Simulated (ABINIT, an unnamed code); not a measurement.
## NbInO4 (P2/c): changed settings of a GW run in ABINIT

A base run on NbInO4 (P2/c), then changed inputs.

Program: ABINIT 10.8.3. Level of theory: LDA and many-body steps on it, plane waves. Results are calculated unless marked as measured.

## 1. Set-up

Symmetry: P2/c, No. 13, monoclinic system. Conventional cell: a = 4.835 Å, b = 5.771 Å, c = 5.144 Å, α = 90.00°, β = 91.13°, γ = 90.00°. Nearest to Nb lie 6 O at 1.88 to 2.15 Å. Nearest to In lie 6 O at 2.10 to 2.23 Å. Nearest to O lie 1 Nb at 1.88 Å and 2 In at 2.15 to 2.23 Å. O has 2 Nb at 1.98 to 2.15 Å and 1 In at 2.10 Å nearest. Farther neighbours and most contacts between anions are not listed.

The cell and positions come from the Crystallography Open Database and are kept as given unless a step says otherwise.

## 2. Screening, 2×2×2 mesh, 232 bands, screening to 141.5 eV

This step: ABINIT 10.8.3; RPA screening on LDA, plane waves, norm-conserving pseudopotentials.

The RPA dielectric matrix is built and inverted for each q.

run.abi

```
acell 3*1.0 Angstrom
rprim 
  4.835500000000 0.000000000000 -0.000000000000
  0.000000000000 5.770900000000 0.000000000000
  -0.101444525800 0.000000000000 5.142999611900
ntypat 3
znucl 41 49 8
natom 12
typat 1 1 2 2 3 3 3 3 3 3 3 3
xred 
  0.000000000000 0.177900000000 0.250000000000
  0.000000000000 0.822100000000 0.750000000000
  0.500000000000 0.682500000000 0.250000000000
  0.500000000000 0.317500000000 0.750000000000
  0.260000000000 0.618000000000 0.901000000000
  0.740000000000 0.618000000000 0.599000000000
  0.740000000000 0.382000000000 0.099000000000
  0.260000000000 0.382000000000 0.401000000000
  0.217000000000 0.898000000000 0.438000000000
  0.783000000000 0.898000000000 0.062000000000
  0.783000000000 0.102000000000 0.562000000000
  0.217000000000 0.102000000000 0.938000000000
pp_dirpath "pseudos"
pseudos "Nb.upf, In.upf, O.upf"
ecut 42
ngkpt 2 2 2
nshiftk 1
shiftk 0 0 0
kptopt 1
chksymbreak 0
istwfk *1
occopt 1
irdwfk 1
optdriver 3
nband 232
ecuteps 5.2
inclvkb 2
awtr 1
symchi 1
indata_prefix "in"
outdata_prefix "out"
tmpdata_prefix "tmp"
```

Run with:

```bash
$ OMP_NUM_THREADS=1 mpirun -n 16 abinit run.abi > log
```

The log of the run:

```text
.Version 10.8.3 of ABINIT. v10.8.2 released Aug 2026.

 Symmetries : space group P2/c (# 13); Bravais mP (primitive monocl.)
[... echo of the input left out ...]
== DATASET  1 ==================================================================
-   mpi_nproc: 16, omp_nthreads: 1 (-1 if OMP is not activated)

--- !DatasetInfo
iteration_state: {dtset: 1, }
dimensions: {natom: 12, nkpt: 8, mband: 232, nsppol: 1, nspinor: 1, nspden: 1, mpw: 12604, }
cutoff_energies: {ecut:  42.0, pawecutdg:  -1.0, }
electrons: {nelect:   1.16000000E+02, charge:   0.00000000E+00, occopt:   1.00000000E+00, tsmear:   1.00000000E-02, }

 SCREENING: Calculation of the susceptibility and dielectric matrices

 Based on a program developped by R.W. Godby, V. Olevano, G. Onida, and L. Reining.
 Incorporated in ABINIT by V. Olevano, G.-M. Rignanese, and M. Torrent.
.Using double precision arithmetic ; gwpc =  8

[... cell and pseudopotentials left out ...]
--------------------------------------------------------------------------------

 ==== K-mesh for the wavefunctions ====
 Number of points in the irreducible wedge :     8
[... list of points left out ...]
 Together with  4 symmetry operations and time-reversal symmetry
 yields     8 points in the full Brillouin Zone.

 ==== Q-mesh for the screening function ====
 Number of points in the irreducible wedge :     8
[... list of points left out ...]
 Together with  4 symmetry operations and time-reversal symmetry
 yields     8 points in the full Brillouin Zone.

 setmesh: FFT mesh size selected  =    36x   45x   40
          total number of points  =        64800

 vcoul_init : cutoff-mode = AUXILIARY_FUNCTION
 q-points for optical limit:   1
     1)      0.000010    0.000020    0.000030

- screening: taking advantage of time-reversal symmetry
- Maximum band index for partially occupied states nbvw = 58
- Remaining bands to be divided among processors   nbcw = 174
- Number of bands treated by each node ~10

 Number of electrons calculated from density =  116.0000; Expected =  116.0000
 average of density, n =  0.119773
 r_s =    1.2585
 omega_plasma =   33.3838 [eV]

 calculating chi0 at frequencies [eV] :
  1    0.000000E+00    0.000000E+00
  2    0.000000E+00    3.338379E+01

--------------------------------------------------------------------------------
  q-point number  1        q = ( 0.000000, 0.000000, 0.000000) [r.l.u.]
--------------------------------------------------------------------------------
[... chi0 elements left out ...]
 For q-point:  0.000010 0.000020 0.000030
  dielectric constant =   5.4042
  dielectric constant without local fields =   5.8554

  Average fulfillment of the sum rule on Im[epsilon] for q-point    1 :     54.05  [%]
[... wings left out ...]
  q-point number  2        q = ( 0.500000, 0.000000, 0.000000) [r.l.u.]
--------------------------------------------------------------------------------
[... chi0 elements left out ...]
  Average fulfillment of the sum rule on Im[epsilon] for q-point    2 :     58.87  [%]

 [... 6 further q-points ...]
```

Run time: 2.9 min. Hardware: 16 MPI ranks of Arm Neoverse V2, shared host; peak memory 14 GiB.

Numbers from this step:

- ε∞ with local fields, on this mesh, along the program's q direction: 5.404
- the same without local fields: 5.855
- plasma frequency: 33.38 eV
- plane waves in the screening matrix: 539

Local fields lower ε∞ by 8 %. On a Γ-centred mesh this coarse the value itself is usually too large, while a short band sum pulls it down.

## 3. Base

The self-energy is evaluated for the states that the input lists, and the levels follow from it, in one-shot runs by the linearised quasiparticle equation.

This step: G0W0 on LDA, plane waves, norm-conserving pseudopotentials.

Changes to run.abi since step 2:

```diff
@@ -33,8 +33,19 @@
 irdwfk 1
-optdriver 3
+optdriver 4
 nband 232
+gwcalctyp 0
+ecutsigx 42
+symsigma 1
+nkptgw 3
+kptgw 
+  0.5000000000 0.0000000000 0.0000000000
+  0.0000000000 0.5000000000 0.0000000000
+  0.0000000000 0.0000000000 0.0000000000
+bdgw 
+  57 61
+  57 60
+  57 60
 ecuteps 5.2
-inclvkb 2
-awtr 1
-symchi 1
+irdscr 1
+ppmodel 1
 indata_prefix "in"
```

The log of the run:

```text
.Version 10.8.3 of ABINIT. v10.8.2 released Aug 2026.

 Symmetries : space group P2/c (# 13); Bravais mP (primitive monocl.)
[... echo of the input left out ...]
== DATASET  1 ==================================================================
-   mpi_nproc: 16, omp_nthreads: 1 (-1 if OMP is not activated)

--- !DatasetInfo
iteration_state: {dtset: 1, }
dimensions: {natom: 12, nkpt: 8, mband: 232, nsppol: 1, nspinor: 1, nspden: 1, mpw: 12604, }
cutoff_energies: {ecut:  42.0, pawecutdg:  -1.0, }
electrons: {nelect:   1.16000000E+02, charge:   0.00000000E+00, occopt:   1.00000000E+00, tsmear:   1.00000000E-02, }

 SIGMA: Calculation of the GW corrections

 Based on a program developped by R.W. Godby, V. Olevano, G. Onida, and L. Reining.
 Incorporated in ABINIT by V. Olevano, G.-M. Rignanese, and M. Torrent.
.Using double precision arithmetic ; gwpc =  8

[... cell and pseudopotentials left out ...]
--------------------------------------------------------------------------------

 ==== K-mesh for the wavefunctions ====
 Number of points in the irreducible wedge :     8
[... list of points left out ...]
 Together with  4 symmetry operations and time-reversal symmetry
 yields     8 points in the full Brillouin Zone.

 ==== Q-mesh for screening function ====
 Number of points in the irreducible wedge :     8
[... list of points left out ...]
 Together with  4 symmetry operations and time-reversal symmetry
 yields     8 points in the full Brillouin Zone.

 vcoul_init : cutoff-mode = AUXILIARY_FUNCTION
 q-points for optical limit:   1
     1)      0.000010    0.000020    0.000030
 setmesh: FFT mesh size selected  =    54x   64x   60
          total number of points  =       207360

 Number of electrons calculated from density =  116.0000; Expected =  116.0000
 average of density, n =  0.119773
 r_s =    1.2585
 omega_plasma =   33.3838 [eV]

 === KS Band Gaps ===
  >>>> For spin  1
   Minimum direct gap =   3.3699 [eV], located at k-point      :   0.0000  0.5000  0.0000
   Fundamental gap    =   3.3236 [eV], Top of valence bands at :   0.5000  0.0000  0.0000
                                       Bottom of conduction at :   0.0000  0.5000  0.0000
 SIGMA fundamental parameters:
 PLASMON POLE MODEL  1
 number of plane-waves for SigmaX                12583
 number of plane-waves for SigmaC and W            539
 number of plane-waves for wavefunctions         12583
 number of bands                                   232
 number of independent spin polarizations            1
 number of spinorial components                      1
 number of k-points in IBZ                           8
 number of q-points in IBZ                           8
 number of symmetry operations                       4
 number of k-points in BZ                            8
 number of q-points in BZ                            8
 number of frequencies for dSigma/dE                 9
 frequency step for dSigma/dE [eV]                0.25
 number of omega for Sigma on real axis              0
 max omega for Sigma on real axis  [eV]           0.00
 zcut for avoiding poles [eV]                     0.10

 EPSILON^-1 parameters (SCR file):
 dimension of the eps^-1 matrix on file            539
 dimension of the eps^-1 matrix used               539
 number of plane-waves for wavefunctions         12583
 number of bands                                   232
 number of q-points in IBZ                           8
 number of frequencies                               2
 number of real frequencies                          1
 number of imag frequencies                          1

 matrix elements of self-energy operator (all in [eV])

 Perturbative Calculation

--- !SelfEnergy_ee
iteration_state: {dtset: 1, }
kpoint     : [   0.500,    0.000,    0.000, ]
spin       : 1
KS_gap     :    3.918
QP_gap     :    5.682
Delta_QP_KS:    1.764
data: !SigmaeeData |
     Band     E0 <VxcDFT>   SigX SigC(E0)      Z dSigC/dE  Sig(E)    E-E0       E
       57   5.149 -19.492 -24.602   5.009   0.778  -0.285 -19.570  -0.079   5.070
       58   5.394 -19.746 -24.905   5.068   0.780  -0.282 -19.817  -0.071   5.323
       59   9.313 -17.626 -11.314  -4.234   0.814  -0.228 -15.934   1.693  11.005
       60   9.360 -17.686 -11.419  -4.010   0.815  -0.227 -15.846   1.840  11.200
       61   9.360 -17.274 -11.419  -4.010   0.815  -0.227 -15.770   1.505  10.865

--- !SelfEnergy_ee
iteration_state: {dtset: 1, }
kpoint     : [   0.000,    0.500,    0.000, ]
spin       : 1
KS_gap     :    3.370
QP_gap     :    5.020
Delta_QP_KS:    1.650
data: !SigmaeeData |
     Band     E0 <VxcDFT>   SigX SigC(E0)      Z dSigC/dE  Sig(E)    E-E0       E
       57   5.053 -19.382 -24.375   4.885   0.780  -0.282 -19.467  -0.085   4.968
[...]
--- !SelfEnergy_ee
iteration_state: {dtset: 1, }
kpoint     : [   0.000,    0.000,    0.000, ]
spin       : 1
KS_gap     :    3.624
QP_gap     :    5.296
Delta_QP_KS:    1.672
data: !SigmaeeData |
     Band     E0 <VxcDFT>   SigX SigC(E0)      Z dSigC/dE  Sig(E)    E-E0       E
[...]
58   5.278 -19.664 -24.772   5.020   0.780  -0.283 -19.733  -0.069   5.209
       59   8.902 -17.011 -11.396  -3.662   0.821  -0.218 -15.408   1.604  10.505
       60   9.339 -17.140 -11.734  -3.513   0.820  -0.219 -15.587   1.552  10.891

== END DATASET(S) ==============================================================
================================================================================

 -outvars: echo values of variables after computation  --------
           etotal      0.0000000000E+00
            nband         232
             nkpt           8
          spgroup          13
 [... the other variables as echoed above ...]

 Calculation completed.
```

Elapsed: 25 s, on 16 MPI ranks; peak memory 6.2 GiB.

This step gave:

| Item | Value |
| --- | --- |
| G0W0 gap on the points computed | 5.02 eV |
| starting gap on the mesh | 3.324 eV |
| k of the valence top | 0, 0.5, 0 |
| k of the conduction bottom | 0, 0.5, 0 |
| Z at the valence top | 0.784 |
| Z at the conduction bottom | 0.824 |
| least direct G0W0 gap on the computed points | 5.02 eV |

The gap on the mesh goes from 3.32 eV to 5.02 eV, a correction of +1.70 eV.

## 4. Exchange cutoff

Changes to run.abi since step 3:

```diff
@@ -36,3 +36,3 @@
 gwcalctyp 0
-ecutsigx 42
+ecutsigx 6.3
 symsigma 1
```

The log of the run:

```text
.Version 10.8.3 of ABINIT. v10.8.2 released Aug 2026.

 Symmetries : space group P2/c (# 13); Bravais mP (primitive monocl.)
[... echo of the input left out ...]
== DATASET  1 ==================================================================
-   mpi_nproc: 16, omp_nthreads: 1 (-1 if OMP is not activated)

--- !DatasetInfo
iteration_state: {dtset: 1, }
dimensions: {natom: 12, nkpt: 8, mband: 232, nsppol: 1, nspinor: 1, nspden: 1, mpw: 12604, }
cutoff_energies: {ecut:  42.0, pawecutdg:  -1.0, }
electrons: {nelect:   1.16000000E+02, charge:   0.00000000E+00, occopt:   1.00000000E+00, tsmear:   1.00000000E-02, }

 SIGMA: Calculation of the GW corrections

 Based on a program developped by R.W. Godby, V. Olevano, G. Onida, and L. Reining.
 Incorporated in ABINIT by V. Olevano, G.-M. Rignanese, and M. Torrent.
.Using double precision arithmetic ; gwpc =  8

[... cell and pseudopotentials left out ...]
--------------------------------------------------------------------------------

 ==== K-mesh for the wavefunctions ====
 Number of points in the irreducible wedge :     8
[... list of points left out ...]
 Together with  4 symmetry operations and time-reversal symmetry
 yields     8 points in the full Brillouin Zone.

 ==== Q-mesh for screening function ====
 Number of points in the irreducible wedge :     8
[... list of points left out ...]
 Together with  4 symmetry operations and time-reversal symmetry
 yields     8 points in the full Brillouin Zone.

 vcoul_init : cutoff-mode = AUXILIARY_FUNCTION
 q-points for optical limit:   1
     1)      0.000010    0.000020    0.000030
 setmesh: FFT mesh size selected  =    40x   45x   40
          total number of points  =        72000

 Number of electrons calculated from density =  116.0000; Expected =  116.0000
[...]
number of plane-waves for wavefunctions         12583
 number of bands                                   232
 number of q-points in IBZ                           8
 number of frequencies                               2
 number of real frequencies                          1
 number of imag frequencies                          1

 matrix elements of self-energy operator (all in [eV])

 Perturbative Calculation

--- !SelfEnergy_ee
iteration_state: {dtset: 1, }
kpoint     : [   0.500,    0.000,    0.000, ]
spin       : 1
KS_gap     :    3.918
QP_gap     :    5.464
Delta_QP_KS:    1.546
data: !SigmaeeData |
     Band     E0 <VxcDFT>   SigX SigC(E0)      Z dSigC/dE  Sig(E)    E-E0       E
       57   5.149 -19.492 -23.497   5.009   0.778  -0.285 -18.711   0.781   5.930
       58   5.394 -19.746 -23.746   5.068   0.780  -0.282 -18.913   0.833   6.227
       59   9.313 -17.626 -10.472  -4.234   0.814  -0.228 -15.248   2.378  11.691
[...]
--- !SelfEnergy_ee
iteration_state: {dtset: 1, }
kpoint     : [   0.000,    0.500,    0.000, ]
spin       : 1
KS_gap     :    3.370
QP_gap     :    4.695
Delta_QP_KS:    1.325
data: !SigmaeeData |
     Band     E0 <VxcDFT>   SigX SigC(E0)      Z dSigC/dE  Sig(E)    E-E0       E
[...]
--- !SelfEnergy_ee
iteration_state: {dtset: 1, }
kpoint     : [   0.000,    0.000,    0.000, ]
spin       : 1
KS_gap     :    3.624
QP_gap     :    5.133
Delta_QP_KS:    1.509
data: !SigmaeeData |
     Band     E0 <VxcDFT>   SigX SigC(E0)      Z dSigC/dE  Sig(E)    E-E0       E
[...]
59   8.902 -17.011 -10.513  -3.662   0.821  -0.218 -14.682   2.329  11.231
       60   9.339 -17.140 -10.755  -3.513   0.820  -0.219 -14.784   2.356  11.694

== END DATASET(S) ==============================================================
================================================================================

 -outvars: echo values of variables after computation  --------
           etotal      0.0000000000E+00
            nband         232
             nkpt           8
          spgroup          13
 [... the other variables as echoed above ...]

 Calculation completed.
```

Elapsed: 23 s, on 16 MPI ranks; peak memory 6.1 GiB.

Numbers from this step:

```yaml
g0w0_gap_on_the_points_computed: 4.695 eV
starting_gap_on_the_mesh: 3.324 eV
k_of_the_valence_top: 0, 0.5, 0
k_of_the_conduction_bottom: 0, 0.5, 0
z_at_the_valence_top: 0.784
z_at_the_conduction_bottom: 0.824
least_direct_g0w0_gap_on_the_computed_points: 4.695 eV
```

## 5. The runs together

Times are wall times on 16 MPI ranks of Arm Neoverse V2, shared host, good to a factor of about two. A run's time includes the screening step that it read.

```tsv
run	mesh	bands	screening cutoff (eV)	DFT gap (eV)	gap on the mesh (eV)	direct (eV)	ε∞ used	time
base	2×2×2	232	141.5	3.324	5.020	5.020	5.40	3.3 min
exchange cutoff	2×2×2	232	141.5	3.324	4.695	4.695	5.40	3.3 min
```

## 6. Summary of results

| Quantity | Value |
| --- | --- |
| base | 5.020 eV |
| exchange cutoff | 4.695 eV |
| known limits | not at the basis limit; no spin-orbit coupling; coarse k mesh |

**Reading.** Exchange cutoff: −0.325 eV against base (keys changed: ecutsigx). Bands and cutoff are finite, so the gap is not at the basis limit. The miss can reach some tenths of an eV and take either sign; the mesh is an error of its own. In the G0W0 runs levels were corrected at 3 k points alone, so a gap called «on the mesh» is the least over those, and an edge elsewhere would be missed. A denser mesh or path gives a starting gap of 3.25 eV: the GW mesh misses a band edge, so its gaps are not the fundamental one. The 2×2×2 mesh is coarse for this cell, which bears on the long-range parts of exchange and screening. The many-body steps are scalar-relativistic: spin-orbit coupling is not in them.

[Paths, hosts, dates, memory and timing lines, banners, echoed tables and standing remarks are left out of the program output.]

[Logs are printed without paths, hosts, clocks, repeated set-up lines and the standing remarks that a program may print on its own settings, such as how far it seeks lower states.]

[Runs of the session that timed out or met a known fault of the program may be left out.]

[Hosts, paths, dates, database ids (printed as entryN), source tags and the programs' standing remarks are cut or masked in the printed files.]

[G0W0 gaps are taken among the corrected bands and points alone; a level outside them can change the order at an edge.]

[Where the unnamed code stands beside ABINIT at settings called matched, ABINIT's density can come from a denser mesh and the files from another edition; pairs whose starting gaps differed by over 0.03 eV were left out, so agreement reads better than it is.]
